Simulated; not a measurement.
# Optical spectrum of Si2Ni, level by level

Aim: to see which settings the spectrum of Si2Ni depends on, and what each costs.

Program: an electronic-structure code. Level of theory: DFT, PBE, plane-wave PAW, default files, scalar-relativistic, independent-particle optical response without local fields. Results are calculated unless marked as measured.

## 1. Starting point

The structure is cubic, space group Fm-3m (No. 225). The conventional cell has a = 5.406 Å, b = 5.406 Å, c = 5.406 Å, α = 90.00°, β = 90.00°, γ = 90.00°. Ni has 8 Si at 2.34 Å nearest. Nearest to Si lie 4 Ni at 2.34 Å. Farther neighbours are not listed.

## 2. Spectrum

The spectrum is a sum over vertical transitions between filled and empty bands at the fixed density, so many empty bands are needed.

The input, input.yaml:

```yaml
crystal:
  lattice:
    - [0.0, 2.703, 2.703]
    - [2.703, 0.0, 2.703]
    - [2.703, 2.703, 0.0]
  atoms:
    - { symbol: Ni, position: [0.0, 0.0, 0.0] }
    - { symbol: Si, position: [0.75, 0.75, 0.75] }
    - { symbol: Si, position: [0.25, 0.25, 0.25] }
kpoints:
  mp_grid: { grid: [9, 9, 9] }
scf:
  occupations: { method: fermi_dirac, width: 0.05 }
hamiltonian:
  xc: pbe
  pseudopotentials: { kind: paw }
output:
  optics:
    e_range: [0, 20]
    de: 0.05
    sigma: 0.15
    drude_damping: 0.1
    nscf_kmesh: { grid: [12, 12, 12] }
    bands: { spectra_wanted_up_to: 20 }
```

Launch:

```
$ dft run input.yaml --threads 4 --pin off --max-ram 8192MiB --backend cpu --events-out ev --progress --plain --runs-dir out
```

Numbers of over 12 decimals in the logs are rounded to 6 here.

Output:

```text
[...]
Crystal: 3 atoms, lattice volume = 39.497 Å³
Basis set: ecut = 420 eV, 749 PW (Γ)
Bands: 17, of which v1, the nominal top of the filled ones, is band 13 counted from 1 (12 counted from 0)
[...]
Space group: Fm-3m (ITA 225), of the structure as read, at distance tolerance 3.4e-5 Å
k-points: 35 of 729
[...]
SCF 1 converged in 9 iterations: F = -7112.398070 eV  dr2 = 5.32e-12
[...]
SCF converged after 9 iterations
Free energy (F): -7112.398070 eV
[...]
Fermi energy:    13.313391 eV
[...]
(head of the table of spectra)
# intraband_term = drude
# n_periodic_directions = 3
# eps1_interband_at_0(xx yy zz xy xz yz) = 79.250724 79.250724 79.250724 0.000000 -0.000000 0.000000
# eps1_interband_at_0_completed(xx yy zz) = 79.315295 79.315295 79.315295
# k_sum = mesh_cells
# eps2_relative_error = 0.0015
# drude_weight_relative_error = 0.0045
# eps1_interband_at_0_relative_error = 0.0037
# f_sum_interband_n_eff(xx yy zz) = 11.825462 11.825462 11.825462
# f_sum_interband_n_eff_momentum_only(xx yy zz) = 10.673271 10.673271 10.673271
# fermi_ev = 13.293788
# fermi_mp_grid = 12 12 12
# fermi_mp_shift = 0 0 0
# occupation_method = fermi_dirac
# smearing_width_ev = 5e-2
# drude_damping_ev = 1e-1
# drude_plasma_energy_squared_ev2(xx yy zz xy xz yz) = 30.954416 30.954416 30.954416 0.000000 -0.000000 0.000000
# drude_plasma_energy_ev(xx yy zz) = 5.563669 5.563669 5.563669
# f_sum_intraband_n_eff(xx yy zz) = 0.886699 0.886699 0.886699
# f_sum_n_eff(xx yy zz) = 12.712161 12.712161 12.712161 of n_electrons = 26.000000
```

It took 14 s on 4 threads of Intel Xeon Platinum 8375C at 2.90GHz (Ice Lake), shared host; peak memory 1.2 GiB.

This run has no spin polarisation, although Ni can carry a moment.

Read-outs, printed or worked out from the files:

- main peak of the optical conductivity above 1 eV, first axis: 2.742 eV
- Drude plasma energy, first axis: 5.564 eV
- bands summed: 37
- spectra valid up to: 27.32 eV
- program's estimate of the k-sum error in Im epsilon: 0.15 %
- electrons in the f-sum: 12.71

The Im ε, any direction has structure finer than the step of the table below, so its rows give means over 1 eV, whole bins alone (the curve runs from 0.3 to 20 eV). Peaks (eV: height): 2.7: 33.2, 4.8: 15.5.

The Im ε, any direction by photon energy; means over each step:

photon energy (eV), Im ε, any direction and a bar:
```
        1         24 ##############################
        2         18 ######################
        3         23 ############################
        4         12 ###############
        5         14 #################
        6         11 ##############
        7          6 ########
        8          5 #####
        9          3 ###
       10          2 ##
       11          2 ##
       12          1 #
       13          1 #
       14          1 
       15          1 
       16          1 
       17          0 
       18          0 
       19          0
```

## 3. Functional LDA

The cell stays as it is, so only the potential changes with the functional.

This step: DFT, LDA, plane-wave PAW, default files, scalar-relativistic, independent-particle optical response without local fields.

Changes to input.yaml since step 2:

```diff
@@ -14,3 +14,3 @@
 hamiltonian:
-  xc: pbe
+  xc: lda
   pseudopotentials: { kind: paw }
```

Output:

```text
[...]
Crystal: 3 atoms, lattice volume = 39.497 Å³
Basis set: ecut = 420 eV, 749 PW (Γ)
Bands: 17, of which v1, the nominal top of the filled ones, is band 13 counted from 1 (12 counted from 0)
[...]
k-points: 35 of 729
[...]
SCF 1 converged in 7 iterations: F = -6992.066165 eV  dr2 = 5.48e-13
[...]
SCF converged after 7 iterations
Free energy (F): -6992.066165 eV
[...]
Fermi energy:    13.024505 eV
[...]
(head of the table of spectra)
# intraband_term = drude
# n_periodic_directions = 3
[...]
# eps1_interband_at_0_completed(xx yy zz) = 81.537331 81.537331 81.537331
# k_sum = mesh_cells
# eps2_relative_error = 0.0015
# drude_weight_relative_error = 0.0078
# eps1_interband_at_0_relative_error = 0.0037
# f_sum_interband_n_eff(xx yy zz) = 11.725706 11.725706 11.725706
# f_sum_interband_n_eff_momentum_only(xx yy zz) = 10.659699 10.659699 10.659699
# fermi_ev = 12.999422
# fermi_mp_grid = 12 12 12
# fermi_mp_shift = 0 0 0
# occupation_method = fermi_dirac
# smearing_width_ev = 5e-2
# drude_damping_ev = 1e-1
[...]
# drude_plasma_energy_ev(xx yy zz) = 5.677516 5.677516 5.677516
# f_sum_intraband_n_eff(xx yy zz) = 0.923358 0.923358 0.923358
# f_sum_n_eff(xx yy zz) = 12.649064 12.649064 12.649064 of n_electrons = 26.000000
```

Wall time 14 s (4 threads); peak memory 1.2 GiB; 52 s of CPU time.

This step gave:

* main peak of the optical conductivity above 1 eV, first axis: 2.697 eV
* Drude plasma energy, first axis: 5.678 eV
* spectra valid up to: 27.41 eV
* electrons in the f-sum: 12.65

The Im ε has structure finer than the step of the table below, so its rows give means over 1 eV, whole bins alone (the curve runs from 0.3 to 20 eV). Peaks (eV: height): base run 2.7: 33.2, 4.8: 15.5; functional LDA 2.6: 33.6.

The runs together. Table of Im ε by photon energy; means over each step:

| photon energy (eV) | base run | functional LDA |
| --- | --- | --- |
| 1 | 24.2 | 24.1 |
| 2 | 17.7 | 18.6 |
| 3 | 23.0 | 22.8 |
| 4 | 12.1 | 12.2 |
| 5 | 14.0 | 13.7 |
| 6 | 11.4 | 11.2 |
| 7 | 6.46 | 6.26 |
| 8 | 4.52 | 4.40 |
| 9 | 3.07 | 3.01 |
| 10 | 2.15 | 2.11 |
| 11 | 1.56 | 1.54 |
| 12 | 1.28 | 1.27 |
| 13 | 0.921 | 0.919 |
| 14 | 0.659 | 0.652 |
| 15 | 0.553 | 0.553 |
| 16 | 0.503 | 0.501 |
| 17 | 0.451 | 0.448 |
| 18 | 0.338 | 0.339 |
| 19 | 0.324 | 0.325 |

The conductivity's main peak above 1 eV goes from 2.74 to 2.70 eV and the Drude plasma energy along the first axis goes from 5.56 to 5.68 eV, at about the same cost.

## 4. Functional r2SCAN

r2SCAN is a meta-GGA; through the kinetic-energy density it tends to open gaps somewhat over a GGA.

This step: DFT, r2SCAN, plane-wave PAW, default files, scalar-relativistic, independent-particle optical response without local fields.

Changes to input.yaml since step 3:

```diff
@@ -14,3 +14,3 @@
 hamiltonian:
-  xc: lda
+  xc: r2scan
   pseudopotentials: { kind: paw }
```

Output:

```text
[...]
Crystal: 3 atoms, lattice volume = 39.497 Å³
Basis set: ecut = 500 eV, 965 PW (Γ), exchange–correlation on 120×120×120 points (64 copies of the dense FFT grid, shifted against one another)
Bands: 17, of which v1, the nominal top of the filled ones, is band 13 counted from 1 (12 counted from 0)
[...]
k-points: 35 of 729
[...]
SCF 1 converged in 12 iterations: F = -7124.472925 eV  dr2 = 2.89e-12
[...]
SCF converged after 12 iterations
Free energy (F): -7124.472925 eV
[...]
Fermi energy:    13.319327 eV
[...]
(head of the table of spectra)
# intraband_term = drude
# n_periodic_directions = 3
[...]
# eps1_interband_at_0_completed(xx yy zz) = 71.781445 71.781445 71.781445
# k_sum = mesh_cells
# eps2_relative_error = 0.0007
# drude_weight_relative_error = 0.0061
# eps1_interband_at_0_relative_error = 0.0037
# f_sum_interband_n_eff(xx yy zz) = 12.589559 12.589559 12.589559
# f_sum_interband_n_eff_momentum_only(xx yy zz) = 10.176499 10.176499 10.176499
# fermi_ev = 13.329150
# fermi_mp_grid = 12 12 12
# fermi_mp_shift = 0 0 0
# occupation_method = fermi_dirac
# smearing_width_ev = 5e-2
# drude_damping_ev = 1e-1
[...]
# drude_plasma_energy_ev(xx yy zz) = 5.402628 5.402628 5.402628
# f_sum_intraband_n_eff(xx yy zz) = 0.836110 0.836110 0.836110
# f_sum_n_eff(xx yy zz) = 13.425670 13.425670 13.425670 of n_electrons = 26.000000
```

Run time: 22 s. Hardware: 4 threads; peak memory 1.3 GiB.

This step gave:

| Quantity | Value |
| --- | --- |
| main peak of the optical conductivity above 1 eV, first axis | 3.045 eV |
| Drude plasma energy, first axis | 5.403 eV |
| spectra valid up to | 28.49 eV |
| program's estimate of the k-sum error in Im epsilon | 0.07 % |
| electrons in the f-sum | 13.43 |

The Im ε has structure finer than the step of the table below, so its rows give means over 1 eV, whole bins alone (the curve runs from 0.3 to 20 eV). Peaks (eV: height): base run 2.7: 33.2, 4.8: 15.5; functional r2SCAN 3.0: 31.0, 5.2: 15.0.

The runs together. Im ε against photon energy; means over each step:

| photon energy (eV) | base run | functional r2SCAN |
| --- | --- | --- |
| 1 | 24.2 | 24.6 |
| 2 | 17.7 | 12.8 |
| 3 | 23.0 | 24.1 |
| 4 | 12.1 | 11.7 |
| 5 | 14.0 | 13.1 |
| 6 | 11.4 | 11.5 |
| 7 | 6.46 | 8.07 |
| 8 | 4.52 | 5.05 |
| 9 | 3.07 | 3.73 |
| 10 | 2.15 | 2.56 |
| 11 | 1.56 | 1.83 |
| 12 | 1.28 | 1.44 |
| 13 | 0.921 | 1.13 |
| 14 | 0.659 | 0.812 |
| 15 | 0.553 | 0.611 |
| 16 | 0.503 | 0.517 |
| 17 | 0.451 | 0.480 |
| 18 | 0.338 | 0.428 |
| 19 | 0.324 | 0.317 |

The conductivity's main peak above 1 eV goes from 2.74 to 3.04 eV and the Drude plasma energy along the first axis goes from 5.56 to 5.40 eV, at 1.6 times the base run's time.

## 5. The ladder

Times are for 4 threads of Intel Xeon Platinum 8375C at 2.90GHz (Ice Lake), shared host. Results by setting:

| no. | run | Drude plasma energy, first axis (eV) | main peak of the optical conductivity above 1 eV, first axis (eV) | time | memory (GiB) |
| --- | --- | --- | --- | --- | --- |
| 1 | spectrum | 5.564 | 2.742 | 14 s | 1.2 |
| 2 | functional LDA | 5.678 | 2.697 | 14 s | 1.2 |
| 3 | functional r2SCAN | 5.403 | 3.045 | 22 s | 1.3 |

## 6. Outcome

- main peak of the optical conductivity above 1 eV, first axis: 2.74 eV
- Drude plasma energy, first axis: 5.56 eV

**Reading.** The Drude plasma energy along the first axis moves most in “functional r2SCAN” (-3 %) and “functional LDA” (+2 %). Along x the bare Drude plasma energy is 5.6 eV; Re ε first rises through zero at 1.41 eV, far lower, because interband transitions screen the carriers. Im ε is 13 there, so the loss peak at that energy is weak. Across the runs of step 5 the Drude plasma energy, first axis runs from 5.40 eV (functional r2SCAN) to 5.68 eV (functional LDA), while the wall time spans a factor of 1.6. In the base run ε includes the program's bounded estimate of what the bands above those summed add. The carriers' damping of 0.1 eV is typed, not computed; at 0.8 eV the carriers give 23 % of Im ε along the first axis; the rest comes from the sum over bands, which at low energy also holds close bands and the noise of the mesh. The run has no spin polarisation; magnetic order or correlation, untested here, could change the spectrum. The Fermi-Dirac width of 0.05 eV acts as an electron temperature of 580 K in the carriers' term.

[Logs are printed without paths, hosts, clocks, repeated set-up lines and the standing remarks that a program may print on its own settings, such as how far it seeks lower states.]

[Hosts, paths, dates, database ids (printed as entryN), source tags and the programs' standing remarks are cut or masked in the printed files.]
